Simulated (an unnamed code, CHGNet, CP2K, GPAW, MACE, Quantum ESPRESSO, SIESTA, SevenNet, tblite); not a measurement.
# Quantum ESPRESSO on MgAl2C2 (P-3m1) (90 atoms): settings compared

How far do other settings of Quantum ESPRESSO move the forces in MgAl2C2 (P-3m1) (90 atoms)? One run of the same program serves as the yardstick.

Method: the method is named at each step, in Quantum ESPRESSO 7.5.

**1. The structure**

The cell holds 90 atoms: 18 Mg, 36 Al and 36 C. Cell: a = 10.131 Å, b = 10.131 Å, c = 11.634 Å, α = 90.0°, β = 90.0°, γ = 120.0°. It derives from MgAl2C2 (P-3m1), repeated 3×3×2. MgAl2C2, space group P-3m1, structure from the Crystallography Open Database, 3 x 3 x 2 conventional cells; every coordinate displaced by a Gaussian of 0.01 Å. Then every atom was moved at random, 0.05 Å r.m.s. a Cartesian component.

The yardstick, on the same geometry:

- method: Kohn-Sham DFT, PBE, SSSP efficiency 1.3.0 pseudopotentials, plane waves (Quantum ESPRESSO 7.5); sssp-pbe-1.3.0-efficiency, cutoffs 45/360 Ry, Γ point
- r.m.s. force component: 1.396 eV/Å
- longest force: 4.979 eV/Å
- pressure: 3.656 GPa
- gap (highest filled to lowest empty level): 1.814 eV
- time: 3.9 min on 2 MPI ranks of Arm Neoverse V2, shared host
- CPU time: 7.8 min

**2. PBE, gbrv-1.5, 40/200 Ry**

Method: Kohn-Sham DFT, PBE, GBRV 1.5 ultrasoft pseudopotentials, plane waves.

Contents of pw.in:

```
&control
  calculation = 'scf'
  pseudo_dir = './pseudo'
  outdir = './tmp'
  disk_io = 'none'
  tprnfor = .true.
  tstress = .true.
/
&system
  ibrav = 0
  nat = 90
  ntyp = 3
  ecutwfc = 40
  ecutrho = 200
  nosym = .true.
  occupations = 'smearing'
  smearing = 'fd'
  degauss = 0.003675
/
&electrons
  conv_thr = 4.5e-07
  electron_maxstep = 100
  mixing_beta = 0.2
  mixing_mode = 'local-TF'
  diagonalization = 'david'
/
ATOMIC_SPECIES
Mg 24.305 Mg.upf
Al 26.982 Al.upf
C 12.011 C.upf
CELL_PARAMETERS angstrom
10.13100 0.00000 0.00000
-5.06550 8.77370 0.00000
0.00000 0.00000 11.63400
ATOMIC_POSITIONS crystal
Mg 0.00131 0.99515 0.00119
Al 0.11553 0.21942 0.18463
Al 0.23121 0.11625 0.31749
C 0.10720 0.21629 0.37481
C 0.21734 0.11656 0.12707
Mg 0.99653 0.00601 0.49577
Al 0.10679 0.22520 0.68624
Al 0.22095 0.11450 0.80952
C 0.11056 0.22028 0.87648
C 0.21998 0.09898 0.63394
Mg 0.99991 0.33203 0.99667
Al 0.11245 0.55194 0.17732
Al 0.21768 0.43824 0.31121
C 0.11679 0.55070 0.37175
C 0.21685 0.43925 0.13315
Mg 0.00712 0.33418 0.50423
Al 0.11970 0.55634 0.68721
Al 0.21719 0.42832 0.81008
C 0.11515 0.56450 0.85746
C 0.21916 0.44229 0.63061
Mg 0.00535 0.67446 0.00568
Al 0.11077 0.89981 0.19352
Al 0.22213 0.77716 0.30765
C 0.11552 0.89089 0.37244
C 0.22890 0.79115 0.13065
Mg 0.00422 0.66397 0.49419
Al 0.11302 0.88525 0.69117
Al 0.21519 0.77945 0.81025
C 0.10948 0.88938 0.87783
C 0.22730 0.77310 0.63996
Mg 0.33241 0.00097 0.99828
Al 0.43641 0.21531 0.18612
Al 0.55971 0.10520 0.31297
C 0.44335 0.22359 0.37009
C 0.55439 0.10992 0.13968
Mg 0.33150 0.01142 0.50368
Al 0.44012 0.21759 0.68534
Al 0.56197 0.11175 0.80812
C 0.43603 0.22481 0.86452
C 0.55604 0.11458 0.63458
Mg 0.32845 0.32855 0.99822
Al 0.43984 0.55859 0.17901
Al 0.54991 0.44104 0.31411
C 0.44652 0.56016 0.37000
C 0.56057 0.44853 0.13774
Mg 0.33230 0.33531 0.49847
Al 0.45028 0.56120 0.68340
Al 0.54943 0.44434 0.81340
C 0.44452 0.54664 0.87412
C 0.55597 0.44772 0.63264
Mg 0.33076 0.66762 0.99058
Al 0.44878 0.88518 0.18174
Al 0.56250 0.77339 0.30716
C 0.45535 0.89544 0.37238
C 0.55107 0.77553 0.12896
Mg 0.33825 0.66297 0.49220
[... 30 atom lines left out ...]
Al 0.77931 0.89211 0.69074
Al 0.88932 0.78124 0.81421
C 0.78783 0.89524 0.85995
C 0.89427 0.78135 0.63155
K_POINTS gamma
```

Command:

```sh
> OMP_NUM_THREADS=1 mpirun -np 2 pw.x -in pw.in > output.txt
```

Output:

```text
Program PWSCF
     gamma-point specific algorithms are used
     Parallelization info
     sticks:   dense  smooth     PW     G-vecs:    dense   smooth      PW
     Min        2520    2015    507               166684   119247   14904
     Max        2521    2018    508               166691   119258   14907
     Sum        5041    4033   1015               333375   238505   29811
     bravais-lattice index     =            0
     lattice parameter (alat)  =      19.1448  a.u.
     unit-cell volume          =    6978.4787 (a.u.)^3
     number of atoms/cell      =           90
     number of atomic types    =            3
     number of electrons       =       432.00
     number of Kohn-Sham states=          259
     kinetic-energy cutoff     =      40.0000  Ry
     charge density cutoff     =     200.0000  Ry
     scf convergence threshold =      4.5E-07
     mixing beta               =       0.2000
     number of iterations used =            8  local-TF  mixing
     Exchange-correlation= SLA  PW   PBE  PBE
                           (   1   4   3   4   0   0   0)
     crystal axes: (cart. coord. in units of alat)
               a(1) = (   1.000000   0.000000   0.000000 )
               a(2) = (  -0.500000   0.866025   0.000000 )
               a(3) = (   0.000000   0.000000   1.148357 )
     reciprocal axes: (cart. coord. in units 2 pi/alat)
               b(1) = (  1.000000  0.577350 -0.000000 )
               b(2) = (  0.000000  1.154701  0.000000 )
               b(3) = (  0.000000 -0.000000  0.870810 )
     PseudoPot. # 1 for Mg:
     Pseudo is Ultrasoft, Zval = 10.0
     PseudoPot. # 2 for Al:
     Pseudo is Ultrasoft + core correction, Zval =  3.0
     PseudoPot. # 3 for C :
     Pseudo is Ultrasoft + core correction, Zval =  4.0
     atomic species   valence    mass     pseudopotential
     Mg               10.00    24.30500     Mg( 1.00)
     Al                3.00    26.98200     Al( 1.00)
     C                 4.00    12.01100     C ( 1.00)
     No symmetry found
   Cartesian axes
     number of k points=     1  Fermi-Dirac smearing, width (Ry)=  0.0037
                       cart. coord. in units 2pi/alat
        k(    1) = (   0.0000000   0.0000000   0.0000000), wk =   2.0000000
     Dense  grid:   166688 G-vectors     FFT dimensions: (  90,  90, 100)
     Smooth grid:   119253 G-vectors     FFT dimensions: (  80,  80,  90)
     Initial potential from superposition of free atoms
     starting charge     426.5057, renormalised to     432.0000
     Starting wfcs are  378 randomized atomic wfcs
     Self-consistent Calculation
     iteration #  1     ecut=    40.00 Ry     beta= 0.20
     total energy              =   -2913.11294727 Ry
     estimated scf accuracy    <      18.66686496 Ry
     iteration #  2     ecut=    40.00 Ry     beta= 0.20
     total energy              =   -2908.41772226 Ry
     estimated scf accuracy    <      11.31463374 Ry
     iteration #  3     ecut=    40.00 Ry     beta= 0.20
     total energy              =   -2910.02950073 Ry
     estimated scf accuracy    <       1.06811299 Ry
     iteration #  4     ecut=    40.00 Ry     beta= 0.20
     negative rho (up, down):  8.021E-03 0.000E+00
     total energy              =   -2909.80125070 Ry
     estimated scf accuracy    <       0.54609768 Ry
     iteration #  5     ecut=    40.00 Ry     beta= 0.20
     negative rho (up, down):  1.579E-03 0.000E+00
     total energy              =   -2909.86836104 Ry
     estimated scf accuracy    <       0.04773142 Ry
     iteration #  6     ecut=    40.00 Ry     beta= 0.20
     total energy              =   -2909.87271573 Ry
     estimated scf accuracy    <       0.02395726 Ry
[...]
total energy              =   -2909.87088830 Ry
[...]
iteration # 15     ecut=    40.00 Ry     beta= 0.20
     total energy              =   -2909.87088819 Ry
     estimated scf accuracy    <       0.00000191 Ry
     iteration # 16     ecut=    40.00 Ry     beta= 0.20
     total energy              =   -2909.87088831 Ry
     estimated scf accuracy    <       0.00000086 Ry
     iteration # 17     ecut=    40.00 Ry     beta= 0.20
     End of self-consistent calculation
          k = 0.0000 0.0000 0.0000 ( 14906 PWs)   bands (ev):
   -66.9538 -66.9527 -66.8855 -66.8728 -66.8544 -66.7776 -66.7670 -66.6798
   -66.6586 -66.6542 -66.6539 -66.6362 -66.5941 -66.5310 -66.4890 -66.4769
   -66.4644 -66.4422 -33.7319 -33.7267 -33.7206 -33.7186 -33.7154 -33.7135
   -33.6659 -33.6516 -33.6500 -33.6479 -33.6466 -33.6306 -33.6281 -33.6228
   -33.6170 -33.5641 -33.5492 -33.5414 -33.5347 -33.5342 -33.5276 -33.4558
   -33.4532 -33.4406 -33.4403 -33.4361 -33.4334 -33.4287 -33.4235 -33.4228
[...]
11.9738  12.0226  12.1080  12.1292  12.2289  12.2667  12.2835  12.3117
    12.3709  12.4430  12.4613  12.7257  12.9091  13.0121  13.0511  13.0886
    13.1138  13.1744  13.2454  13.2713  13.3095  13.3457  13.3795  13.3965
    13.4267  13.4385  13.4615
     the Fermi energy is     9.4874 ev
!    total energy              =   -2909.87088841 Ry
     estimated scf accuracy    <       0.00000019 Ry
     smearing contrib. (-TS)   =      -0.00000001 Ry
     internal energy E=F+TS    =   -2909.87088840 Ry
     The total energy is F=E-TS. E is the sum of the following terms:
     one-electron contribution =   -1775.34433478 Ry
     hartree contribution      =    1027.76096083 Ry
     xc contribution           =    -594.79118632 Ry
     ewald contribution        =   -1567.49632812 Ry
     convergence has been achieved in  17 iterations
     Forces acting on atoms (cartesian axes, Ry/au):
     atom    1 type  1   force =    -0.00849748    0.00758937   -0.00945271
     atom    2 type  2   force =    -0.06667329   -0.01555890   -0.07626301
     atom    3 type  2   force =    -0.04877312   -0.00910828    0.12370693
     atom    4 type  3   force =     0.00390927    0.01745125   -0.07793331
     atom    5 type  3   force =     0.05244045   -0.02491862    0.05580042
     atom    6 type  1   force =     0.01286607   -0.01874947    0.01733345
[...]
atom   88 type  2   force =     0.02372822   -0.02126979    0.08907359
     atom   89 type  3   force =    -0.05246030   -0.00670631   -0.01062174
     atom   90 type  3   force =    -0.01929479   -0.00837266    0.06304416
     Total force =     0.888686     Total SCF correction =     0.001519
     Computing stress (Cartesian axis) and pressure
          total   stress  (Ry/bohr**3)                   (kbar)     P=       36.16
   0.00037084  -0.00000581  -0.00002019           54.55       -0.85       -2.97
  -0.00000581   0.00040393   0.00001725           -0.85       59.42        2.54
  -0.00002019   0.00001725  -0.00003725           -2.97        2.54       -5.48
     Message from routine punch:
     Nothing written, as per user request (disk_io='none')
```

Elapsed: 2 min, on 2 MPI ranks of Arm Neoverse V2, shared host; peak memory 1.1 GiB; 3.9 min of CPU time.

Banners, paths, timers and routine set-up lines are dropped from the logs unmarked, and long logs keep their key lines alone; longer cuts are marked.

Numbers from this run, and their distance from the reference:

```
r.m.s. force component                           : 1.391 eV/Å
r.m.s. difference of force components            : 9.699 meV/Å
longest difference of force vectors              : 29.05 meV/Å
force difference over r.m.s. force               : 0.6949 %
slope of forces against the reference's          : 0.9964
correlation of force components                  : 1
gap (highest filled to lowest empty level) : 1.823 eV
gap difference                                   : 0.0089 eV
pressure                                         : 3.616 GPa
pressure difference                              : -0.0394 GPa
```

Length of the force difference by element (eV/Å):

```
element  atoms    mean   most
     Al     36   0.019  0.029
      C     36   0.016  0.028
     Mg     18  0.0058  0.010
```

Levels nearest the highest filled one (eV from it): -0.82, -0.71, -0.70, -0.67, -0.58, -0.54, -0.50, -0.46, -0.20, -0.19, 0.00, 0.00, 1.82, 1.87, 2.14, 2.23, 2.31, 2.32, 2.38, 2.40, 2.45, 2.49, 2.52, 2.55.

Local excerpt of 9 atoms (numbers count through the whole input) about Al7, picked at random; x, y, z are measured from there.

```
atom      x      y      z  distance (Å)  bonds     Fx     Fy  Fz (eV/Å)
 Al7   0.00   0.00   0.00          0.00      4   1.87  -0.87      -4.33
 C70  -1.59  -0.97  -0.70          1.99      7  -0.65  -0.05       1.69
 C20   0.04   1.90  -0.65          2.01      7   0.85  -0.37       1.18
 C10   1.79  -1.11  -0.61          2.19      7  -0.60   1.34       1.00
  C9   0.06  -0.04   2.21          2.21      7  -0.26   0.03      -2.03
Al68  -1.55  -0.95   1.38          2.28      4  -1.21  -0.91       4.47
Al18   0.09   1.78   1.44          2.29      4   0.24   2.82       3.39
 Al8   1.72  -0.97   1.43          2.44      4   0.06  -0.74       3.23
Mg16  -1.56   0.96  -2.12          2.80      6  -0.36  -0.01      -0.41
```

Forces lie 0.69 % from the reference's, at 0.50 times its CPU time.

**3. PBE, sssp-1.3.0-efficiency, 45/360 Ry, paro**

Method: Kohn-Sham DFT, PBE, SSSP efficiency 1.3.0 pseudopotentials, plane waves.

The pseudopotential files are exchanged too: ./pseudo now holds the set sssp-pbe-1.3.0-efficiency.

pw.in, as its differences from that of step 2:

```diff
@@ -12,4 +12,4 @@
   ntyp = 3
-  ecutwfc = 40
-  ecutrho = 200
+  ecutwfc = 45
+  ecutrho = 360
   nosym = .true.
@@ -24,3 +24,3 @@
   mixing_mode = 'local-TF'
-  diagonalization = 'david'
+  diagonalization = 'paro'
 /
```

Command:

```sh
> OMP_NUM_THREADS=1 mpirun -np 4 pw.x -in pw.in > output.txt
```

Output:

```text
[banner, memory and clock lines left out]
Program PWSCF
     gamma-point specific algorithms are used
     one sub-group per band group will be used
     bravais-lattice index     =            0
[... lines left out ...]
     number of k points=     1  Fermi-Dirac smearing, width (Ry)=  0.0037
[... lines left out ...]
     total energy              =   -2693.17308809 Ry
[... lines left out ...]
     total energy              =   -2688.27107003 Ry
[... lines left out ...]
     total energy              =   -2690.11686543 Ry
[... lines left out ...]
     total energy              =   -2690.13473561 Ry
[... lines left out ...]
     total energy              =   -2690.13473415 Ry
[... lines left out ...]
     the Fermi energy is     8.7449 ev
!    total energy              =   -2690.13473429 Ry
[... lines left out ...]
     smearing contrib. (-TS)   =      -0.00000001 Ry
     internal energy E=F+TS    =   -2690.13473428 Ry
     The total energy is F=E-TS. E is the sum of the following terms:
     one-electron contribution =     118.57738654 Ry
     hartree contribution      =     115.85778689 Ry
     xc contribution           =    -294.44919959 Ry
     ewald contribution        =    -595.96684547 Ry
     one-center paw contrib.   =   -2034.15386267 Ry
     convergence has been achieved in  14 iterations
     Forces acting on atoms (cartesian axes, Ry/au):
     atom    1 type  1   force =    -0.00842632    0.00768657   -0.00948982
     atom    2 type  2   force =    -0.06723815   -0.01568917   -0.07644734
     atom    3 type  2   force =    -0.04923822   -0.00918631    0.12432400
[...]
atom   89 type  3   force =    -0.05268919   -0.00672612   -0.00979685
     atom   90 type  3   force =    -0.01944310   -0.00840969    0.06280887
     Total force =     0.891932     Total SCF correction =     0.000715
     Computing stress (Cartesian axis) and pressure
          total   stress  (Ry/bohr**3)                   (kbar)     P=       36.53
   0.00037712  -0.00000592  -0.00002035           55.48       -0.87       -2.99
  -0.00000592   0.00041049   0.00001747           -0.87       60.38        2.57
  -0.00002035   0.00001747  -0.00004263           -2.99        2.57       -6.27
     Message from routine punch:
     Nothing written, as per user request (disk_io='none')
```

Run time: 2.5 min. Hardware: 4 MPI ranks; peak memory 2.8 GiB.

Compared with the plane-wave run:

```yaml
r_m_s_force_component: 1.396 eV/Å
r_m_s_difference_of_force_components: 0.111 meV/Å
longest_difference_of_force_vectors: 0.387 meV/Å
force_difference_over_r_m_s_force: 0.0079 %
slope_of_forces_against_the_reference_s: 1
correlation_of_force_components: 1
spacing_of_highest_filled_and_lowest_empty_level: 1.814 eV
gap_difference: -0.0002 eV
pressure: 3.653 GPa
pressure_difference: -0.0027 GPa
energy_less_the_same_level_run_s: 0 meV/atom
r_m_s_force_difference_from_the_same_level_run: 0.111 meV/Å
```

Against the first run (0.69 %), the force difference from the reference is 0.0079 %, at 2.6 times the CPU time (on 4 against 2 cores).

The run ends at a pressure of 3.65 GPa, with forces up to 5.0 eV/Å.

**4. The ladder**

Differences are against the plane-wave reference, forces as r.m.s. over components; share is that over the reference's r.m.s. force, slope the least-squares factor from reference forces to these. Total energies of different programs have different zeros and aren't compared.

```
                                           run  Δ force, r.m.s. (meV/Å)  share (%)  slope  Δ pressure (GPa)  Δ gap (eV)  cores  CPU time  memory (GiB)
                                     reference                        -          -      -                 -           -      2   7.8 min           2.4
                   QE PBE, gbrv-1.5, 40/200 Ry                     9.70      0.695  0.996           -0.0394      0.0089      2   3.9 min           1.1
QE PBE, sssp-1.3.0-efficiency, 45/360 Ry, paro                    0.111     0.0079  1.000           -0.0027     -2.0e-4      4    10 min           2.8
```

CPU time is summed over cores on a shared host, where runs went side by side, so it is rough. Symmetry, cutoffs, thresholds, outputs and thread counts weren't matched or tuned between programs; memory under MPI is the largest rank's times the ranks.

Within one program, basis, potentials and functional, energies share a zero. Each run against its twin at the usual cutoff or grid and solver:

```
                                           run                              twin  Δ energy (meV/atom)  Δ force, r.m.s. (meV/Å)        CPU time over the twin's
QE PBE, sssp-1.3.0-efficiency, 45/360 Ry, paro  sssp-1.3.0-efficiency, 45/360 Ry                    0                    0.111  1.3 (this twin ran on 2 cores)
```

**5. Summary of results**

| Item | Value |
| --- | --- |
| nearest in forces | QE PBE, sssp-1.3.0-efficiency, 45/360 Ry, paro, 0.0079 % |
| its CPU time | 10 min |

PBE on plane waves or a grid with other potentials, cutoffs or grids differs from the reference by 0.69 % (QE PBE, gbrv-1.5, 40/200 Ry) of the r.m.s. force; this holds the reference's own error, so differences of a few per cent don't tell which side is nearer the exact PBE result. With the reference's own potentials and cutoffs, another solver or threshold moves forces by 0.0079 % (QE PBE, sssp-1.3.0-efficiency, 45/360 Ry, paro). One electronic-structure run takes under half the reference's CPU time: QE PBE, gbrv-1.5, 40/200 Ry, at 0.69 % in 3.9 min against 7.8 min. PBE gaps agree with the reference's 1.81 eV within 0.009 eV. These are spacings on the run's k-points, which needn't hold the band edges. The potentials hold different valence shells: 288 electrons in the reference, 432 in Quantum ESPRESSO with GBRV; this bears on time and differences. The reference's pressure holds the uncorrected Pulay stress of its 45 Ry basis, so small pressure differences, and their order, may be the reference's own error. The reference's stress is far from hydrostatic: its diagonal is 5.6, 6.0, -0.6 GPa, compression counted positive. The published positions, changed by the recipe (random displacements or longer bonds to H), lie far from the minimum at this level of theory. The reference's pressure of 3.7 GPa belongs to a cell and atoms that aren't relaxed at this level. The electronic-structure runs sample only Γ, in a cell whose shortest periodic width is 9 Å.

[Also dropped from logs without a mark: logging warnings of Python, and SIESTA's first energy breakdown and zero terms.]

[Logs are printed without paths, hosts, clocks, repeated set-up lines and the standing remarks that a program may print on its own settings, such as how far it seeks lower states.]

[Hosts, paths, dates, database ids (printed as entryN), source tags and the programs' standing remarks are cut or masked in the printed files.]
